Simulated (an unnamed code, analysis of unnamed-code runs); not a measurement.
## SiC (F-43m):B_Si, thermodynamic levels from a 54-atom cell

Charge states of B_Si in SiC (F-43m), set against the band edges. Model: a cell of 54 host atoms with 1 Si taken out and 1 B put in.

Main program and level: unnamed code; place-levels on PBE runs: charge-transition levels and formation energies with image-charge correction and potential alignment at the atomic sites; PAW set soft_1.

**Measured values to reproduce.**

“Insight into the structural, elastic and electronic properties of a new orthorhombic 6O-SiC polytype” (2020, pmc:7200658) quotes from earlier work for SiC, cubic 3C zincblende (literature value): band gap (indirect gap) 2.4 eV [literature value; measurement temperature and method not stated].

## Step 1: Set-up

The cell holds 54 atoms: 26 Si, 27 C and 1 B. Its edges and angles: a = 9.290 Å, b = 9.290 Å, c = 9.290 Å, α = 60.0°, β = 60.0°, γ = 60.0°. It derives from SiC (space group F-43m). Nearest the centre at fractional (0.333, 0.667, 0.667): B35 at 0.00 Å, C18 at 1.90 Å, C36 at 1.90 Å, C30 at 1.90 Å, C34 at 1.90 Å, Si25 at 3.10 Å, Si17 at 3.10 Å, Si13 at 3.10 Å.

Structure file:

```xyz
54
Lattice="0.0000 6.5691 6.5691 6.5691 0.0000 6.5691 6.5691 6.5691 0.0000" Properties=species:S:1:pos:R:3 pbc="T T T"
Si    0.0000    0.0000    0.0000
C     1.0948    1.0948    1.0948
Si    2.1897    2.1897    0.0000
C     3.2845    3.2845    1.0948
Si    4.3794    4.3794    0.0000
C     5.4742    5.4742    1.0948
Si    2.1897    0.0000    2.1897
C     3.2845    1.0948    3.2845
Si    4.3794    2.1897    2.1897
C     5.4742    3.2845    3.2845
Si    6.5691    4.3794    2.1897
C     7.6639    5.4742    3.2845
Si    4.3794    0.0000    4.3794
C     5.4742    1.0948    5.4742
Si    6.5691    2.1897    4.3794
C     7.6639    3.2845    5.4742
Si    8.7588    4.3794    4.3794
C     9.8536    5.4742    5.4742
Si    0.0000    2.1897    2.1897
C     1.0948    3.2845    3.2845
Si    2.1897    4.3794    2.1897
C     3.2845    5.4742    3.2845
Si    4.3794    6.5691    2.1897
C     5.4742    7.6639    3.2845
Si    2.1897    2.1897    4.3794
C     3.2845    3.2845    5.4742
Si    4.3794    4.3794    4.3794
C     5.4742    5.4742    5.4742
Si    6.5691    6.5691    4.3794
C     7.6639    7.6639    5.4742
Si    4.3794    2.1897    6.5691
C     5.4742    3.2845    7.6639
Si    6.5691    4.3794    6.5691
C     7.6639    5.4742    7.6639
B     8.7588    6.5691    6.5691
C     9.8536    7.6639    7.6639
Si    0.0000    4.3794    4.3794
C     1.0948    5.4742    5.4742
Si    2.1897    6.5691    4.3794
C     3.2845    7.6639    5.4742
Si    4.3794    8.7588    4.3794
C     5.4742    9.8536    5.4742
Si    2.1897    4.3794    6.5691
C     3.2845    5.4742    7.6639
Si    4.3794    6.5691    6.5691
C     5.4742    7.6639    7.6639
Si    6.5691    8.7588    6.5691
C     7.6639    9.8536    7.6639
Si    4.3794    4.3794    8.7588
C     5.4742    5.4742    9.8536
Si    6.5691    6.5691    8.7588
C     7.6639    7.6639    9.8536
Si    8.7588    8.7588    8.7588
C     9.8536    9.8536    9.8536
```

Screening for the image-charge correction: ε∞ = 7.06, ε0 = 10.43, computed on the host (DFPT, PBEsol, on the r2SCAN cell), and a cell off the functional's own equilibrium shifts the ionic part.

The cell's shortest repeat is 9.3 Å.

## Step 2: What was run first

A transition level is the Fermi level at which two charge states cost the same, so each charge needs its own total energy, at its own relaxed structure.

Each atom starts 0.05 Å or so off its site in a random direction: a symmetric start keeps its symmetry, and would miss off-centre moves and Jahn–Teller distortions. Forces are taken at the zone centre alone. The cell holds 1 electron more than the neutral one, with a uniform background that keeps it neutral on the whole.

The sampling was tested on the host first: at the k-points planned (1x1x1 Gamma-centred) its energy lies 0.250 eV an atom from the dense-mesh value, so the final energies take a denser sampling.

One state's input; the others differ in charge, spin, start and seed, and in occupations where the table says so.

Contents of qm1.relax_smeared/input.yaml:

```yaml
crystal:
  lattice:
    - [0.0, 2.18969493, 2.18969493]
    - [2.18969493, 0.0, 2.18969493]
    - [2.18969493, 2.18969493, 0.0]
  atoms:
    - { symbol: Si, position: [0.0, 0.0, 0.0] }
    - { symbol: C, position: [0.25, 0.25, 0.25] }
  supercell: [3, 3, 3]
  defects: [{ substitution: { at: 34, symbol: B } }]
total_charge: -1
basis:
  ecutwfc: 420
  xc_grid: 2
hamiltonian:
  xc: pbe
  pseudopotentials: { kind: paw, paw: { folder: soft_1 } }
kpoints:
  mp_grid: { grid: [1, 1, 1] }
scf:
  occupations: { method: fermi_dirac, width: 0.01 }
  max_iter: 80
output:
  forces: true
  charged_corrections: { epsilon: 7.06, static_epsilon: 10.43 }
relax:
  f_tol: 0.01
  max_steps: 80
  random_displacement: { amplitude: 0.05, seed: 4575 }
checkpoint:
  write: "../qm1.relax_smeared.run"
  compress: false
  write_wavefunctions: true
  write_every: 100000
```

Started as:

```bash
$ dft run input.yaml --threads 4 --pin off --max-ram 7536MiB --backend cpu --events-out ev --progress --plain --runs-dir out
```

Defect states can disperse in a cell of this size, so the energy is taken again at a 2×2×2 shifted mesh, on the relaxed structure.

The run of this state that the levels use, under PBE:

Contents of qm1.point/input.yaml:

```yaml
crystal:
  checkpoint: "../qm1.relax_smeared.run"
  host: checkpoint
total_charge: -1
basis:
  ecutwfc: 420
  xc_grid: 2
hamiltonian:
  xc: pbe
  pseudopotentials: { kind: paw, paw: { folder: soft_1 } }
kpoints:
  mp_grid: { grid: [2, 2, 2], shift: [0.5, 0.5, 0.5] }
scf:
  occupations: { method: fermi_dirac, width: 0.01 }
  max_iter: 80
output:
  forces: true
  eigenvalues: true
  charged_corrections:
    epsilon: 7.06
    static_epsilon: 10.43
    defect_position: [0.333333, 0.666667, 0.666667]
  eigenstates: { localisation: true }
  populations: true
  band_densities: [{ bands: [v1, v1] }, { bands: [c1, c1] }]
  write_density: true
  write_potential: true
  volumetric_format: npy
checkpoint:
  read: "../qm1.relax_smeared.run"
  write: "../qm1.point.run"
  compress: false
  write_wavefunctions: false
  write_every: 100000
```

Relaxations under PBE at the zone centre alone; times on 4 threads of Arm Neoverse V2, shared host:

| charge | moment (μB) | occupations | outcome | steps | largest displacement against the far atoms (Å) | time |
| --- | --- | --- | --- | --- | --- | --- |
| −1 | 0 | fermi-dirac | converged | 5 | 0.10 | 8.8 s |
| 0 | 1 | fermi-dirac | converged | 8 | 0.37 | 30 s |

Single points under PBE at a 2×2×2 shifted mesh; times on 4 threads of Arm Neoverse V2, shared host:

| charge | moment (μB) | occupations | outcome | time |
| --- | --- | --- | --- | --- |
| −1 | 0 | fermi-dirac | converged | 23 s |
| 0 | 1 | fermi-dirac | converged | 51 s |

Distances (Å) from B35 to the nearest atoms after relaxation with PBE:

| charge | moment (μB) | 1. | 2. | 3. | 4. | 5. | 6. |
| --- | --- | --- | --- | --- | --- | --- | --- |
| −1 | 0 | C 1.79 | C 1.79 | C 1.79 | C 1.79 | Si 3.06 | Si 3.06 |
| 0 | 1 | C 1.66 | C 1.66 | C 1.66 | C 2.53 | Si 2.79 | Si 2.79 |

## Step 3: Levels against the band edges, PBE

A charged cell interacts with its images and the background, and its potential has another zero than the host's. place-levels removes the first by a point-charge model, screened by the static dielectric constant since the ions have relaxed around the charge, and the second by comparing potentials at atoms far from the defect.

The host is a run of the defect-free crystal in the same cutoffs, grids and k-points, so that basis and sampling errors cancel in part in the differences. Its band edges come from a run of the primitive cell that searches the zone for them. Chemical potentials are energies per atom of Si (diamond) and B (alpha-rhombohedral (B12)), run with the same functional and cutoff.

Contents of levels.point.yaml:

```yaml
host:
  run: host.point.run
  levels_from: { run: edges.point.run }
states: [qm1.point.run, q0_M1.point.run]
geometry_from:
  qm1.point.run: qm1.relax_smeared.run
  q0_M1.point.run: q0_M1.relax_smeared.run
chemical_potentials:
  Si:
    energy: -635.811046
    dataset: <sha256 of the dataset>
  B:
    energy: -155.916057
    dataset: <sha256 of the dataset>
epsilon: 7.06
static_epsilon: 10.43
vertical:
  - { from: qm1.point.run, to: qm1.point_neutral.run }
```

Started as:

```bash
$ dft place-levels levels.point.yaml -- --threads 4 --pin off --max-ram 7536MiB
```

Numbers of over 12 decimals in the logs are rounded to 6 here.

Log:

```text
[... repeated set-up lines and file paths are left out, and long positions are rounded to six places ...]
(0/-1) 0.092 eV beneath the valence edge, in the valence band
formation energy of charge 0: +2.827 eV with the Fermi level at the valence edge
formation energy of charge -1: +2.736 eV with the Fermi level at the valence edge
vertical -1 to 0: no energy, since no alignment is typed
  the change from vertical[0].from (qm1.point.run) to vertical[0].to (qm1.point_neutral.run): by its potential at epsilon 7.06 it stands at 0.369 0.705 0.704, with an rms radius of about 4.3 Å (2.5 2.5 2.5 Å across the planes of the cell's vectors); [...]
  edges by pbe of host.levels_from (edges.point.run), its mesh sampled to repeats of 34.06 Å (the valence edge +0.095 eV and the conduction edge -0.467 eV from those of the host's own run), gap 1.373 eV; the host is sampled to repeats of 18.58 Å
  the defect's cells are sampled to repeats of 18.58 Å, like sampling
  charge 0: +0.000 eV for its dipole among its images, +0.000 omitted
  charge -1: -23461.4719 eV with its correction of +0.393 eV, at epsilon 10.43, aligned at sites: -0.1520 eV, mean over 19 atomic sites at or beyond 4.65 Å from the defect at [0.3333, 0.6667, 0.6667], with +0.000000 for the charge's moments and without [...]
  of states[1] (q0_M1.point.run): its alignment with the host at atomic sites is doubtful: the mean over the far sites moves by -0.0654 eV from their farther parts to their nearer, more than 0.05 eV. [...]
  of states[0] (qm1.point.run): how wide its charge is, is not read beside other atoms or cores, and a band state would take no correction. [...]
  of vertical[0].from (qm1.point.run): it parts from the run at its places by a charge that spreads by about 2.5 Å along one vector (1.3 Å or more is wide), by its potential at epsilon 7.06, taken for that of held ions (one typed too small widens it), where [...]
  vertical[0].to (qm1.point_neutral.run): levels filled in part (TS 0.005 eV): its energy is of no whole electron's
  of vertical[0].to (qm1.point_neutral.run): its moments are held at its close (magnetization.spin_locking), by a field of 0.037 eV a Bohr magneton, and its energy and levels are of the state that this holds: a run that lets them go can end lower
```

Run time: 0.19 s. Hardware: 4 threads of Arm Neoverse V2, shared host.

Levels between the charges placed, in eV above the valence top:

|  | gap (eV) | (0/−1) |
| --- | --- | --- |
| PBE | 1.37 | -0.09 |

Corrections by state:

```csv
charge,moment (μB),image terms and alignment (eV),band filling (eV),ε used,"over the lowest of its charge, as the program ranks them, band filling apart (eV)"
0,1.0,0.000,-,-,0.000
−1,0.0,0.393,-,10.43,0.000
```

The charged structures listed were also run neutral, and place-levels reads from each pair, by the potential or the spins, how wide the charge is by which they differ; that can be the carrier of either run.

```
charge  rms radius (Å)  spread where it is widest against the cell (Å)  wide from (Å)  reading
    −1             4.3                                            2.48           1.31     wide
```

The neutral runs of these pairs need not share the spin of the lowest neutral state, and very wide values only mean spread over the cell.

From the program's caveats on the states, each cut to its opening words:

- charge 0 (1 μB): its alignment with the host at atomic sites is doubtful: the mean over the far sites moves by -0.0654 eV from their farther parts to their nearer, more than [...]
- charge −1: how wide its charge is, is not read beside other atoms or cores, and a band state would take no correction

The host's formation energy from the elements is -0.272 eV per atom; it sets how far the chemical potentials can move.

Formation energies (eV), C-rich (Δμ(C) = 0.00 eV, Δμ(Si) = -0.54 eV, Δμ(B) = 0.00 eV):

| charge | Fermi level at the valence top | at the conduction bottom |
| --- | --- | --- |
| 0 | 2.28 | 2.28 |
| −1 | 2.19 | 0.82 |

Formation energies (eV), Si-rich (Δμ(Si) = 0.00 eV, Δμ(C) = -0.54 eV, Δμ(B) = 0.00 eV):

| charge | Fermi level at the valence top | at the conduction bottom |
| --- | --- | --- |
| 0 | 2.83 | 2.83 |
| −1 | 2.74 | 1.36 |

## Step 4: Results

* gap of the host: 1.37 eV (PBE)
* level (0/minus 1): 0.09 eV below the valence top
* lowest of the charges placed, just above the valence top (0.02 eV): −1
* lowest of the charges placed, just below the conduction bottom (0.02 eV): −1
* lowest formation energy at mid-gap of the charges run, C-rich: 1.50 eV
* lowest formation energy at mid-gap of the charges run, Si-rich: 2.05 eV
* standing of these levels: doubtful, see below

In words: Of the charges placed (−1 and 0), −1 is the lowest from 0.02 eV above the valence top to 0.02 eV below the conduction bottom, a gap of 1.37 eV. A neutral run at a charged structure lies 0.28 eV below the neutral state placed. Unless it holds a band carrier, charge 0 isn't at its lowest here, and with that energy the steps would read (0/−1) 0.18 eV, which can change which charges are lowest. (0/−1) lies 0.09 eV from a band edge, less than the doubt on such levels. Charges above 0 and below −1 were not placed, so these runs say nothing of levels that involve them. States placed: 0 at 1 μB; −1 at 0 μB. Other spin states or structures, where not listed, weren't placed. B is taken at its element; compounds, which aren't counted here, bound the chemical potentials and would shift these formation energies. The program doubts the alignment of potentials for at least one state, a sign that the cell is small. What this leaves open: PBE makes the gap too small and tends to spread out bound carriers; force components of up to 0.34 eV/Å remain in a run at the final settings.

Computed beside measured:

| quantity | measured | PBE |
| --- | --- | --- |
| band gap (least gap of the host) (eV) | 2.4 | 1.37 (-1.03 eV) |

Measured values from pmc:7200658 (2020).

Verdict: The band gap is off by -1.03 eV: a clear miss. Local and semilocal functionals usually give gaps below the measured ones. Zero-point and thermal motion shift the measured gap.

[Logs are printed without paths, hosts, clocks, repeated set-up lines and the standing remarks that a program may print on its own settings, such as how far it seeks lower states.]

[Hosts, paths, dates, database ids (printed as entryN), source tags and the programs' standing remarks are cut or masked in the printed files.]

[Where a table of states has a column of steps, it counts the stored structures, which are thinned; the runs took as many ionic steps or more.]

[A defect's name tells the site on which it was built; relaxed atoms can leave that site.]

[For some hosts the program warned that the k-mesh of the response run may be too coarse for force constants and the static dielectric constant; such warnings are not shown here.]
